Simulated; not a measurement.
G0W0 rungs for AlPO4 (I-4).

It takes space group I-4 (No. 82, tetragonal). The conventional cell has a = 5.021 Å, b = 5.021 Å, c = 7.378 Å, α = 90.00°, β = 90.00°, γ = 90.00°. Nearest to Al lie 4 O at 1.73 Å. Nearest to P lie 4 O at 1.52 Å. O has 1 P at 1.52 Å and 1 Al at 1.73 Å nearest. Farther neighbours and most contacts between anions are not listed.

```
Al P O
1.0
    -2.51036    2.51036    3.68908
     2.51036   -2.51036    3.68908
     2.51036    2.51036   -3.68908
Al P O
1 1 4
Direct
  0.00000 0.00000 0.00000
  0.75000 0.25000 0.50000
  0.96198 0.59811 0.82492
  0.86295 0.03802 0.63613
  0.77319 0.13705 0.17508
  0.40189 0.22681 0.36387
```

The cell and positions are those that the Materials Project relaxed with its own functionals (PBE, PBE+U or r2SCAN), kept fixed.

Runs so far (start LDA, PAW set soft_1 files, 6×6×6 mesh). Times are wall times on 1 × NVIDIA H100 80GB HBM3 (shared by 6 runs) with 2 threads of AMD EPYC 7R13 (Zen 3), shared host, good to a factor of about two.

```
bands summed  cutoff (eV)  gap on the mesh (eV)     time
         137           69                 8.620     80 s
         358          138                 8.887  4.8 min
```

Question: What should the next rung give, with 752 bands and screening to 230 eV, and where is the limit?

The error falls about as one over the bands when the cutoff rises with them. A line through the two highest rungs given predicts 8.974 eV; the run gave 9.044 eV, a miss of 0.070 eV, so the law fails here: the steps don't follow it yet. The two highest rungs put the limit near 9.187 eV, the pair below near 9.052 eV; neither can be trusted until a further rung is run.

Gaps are over the mesh's points; an edge off the mesh would be missed. Limits: not at the basis limit.

[Paths, hosts, dates, memory and timing lines, banners, echoed tables and standing remarks are left out of the program output.]

[Logs are printed without paths, hosts, clocks, repeated set-up lines and the standing remarks that a program may print on its own settings, such as how far it seeks lower states.]

[Runs of the session that timed out or met a known fault of the program may be left out.]

[Cells called generated may have been cut or substituted from an entry of the Crystallography Open Database or the Materials Project.]

[Hosts, paths, dates, database ids (printed as entryN), source tags and the programs' standing remarks are cut or masked in the printed files.]
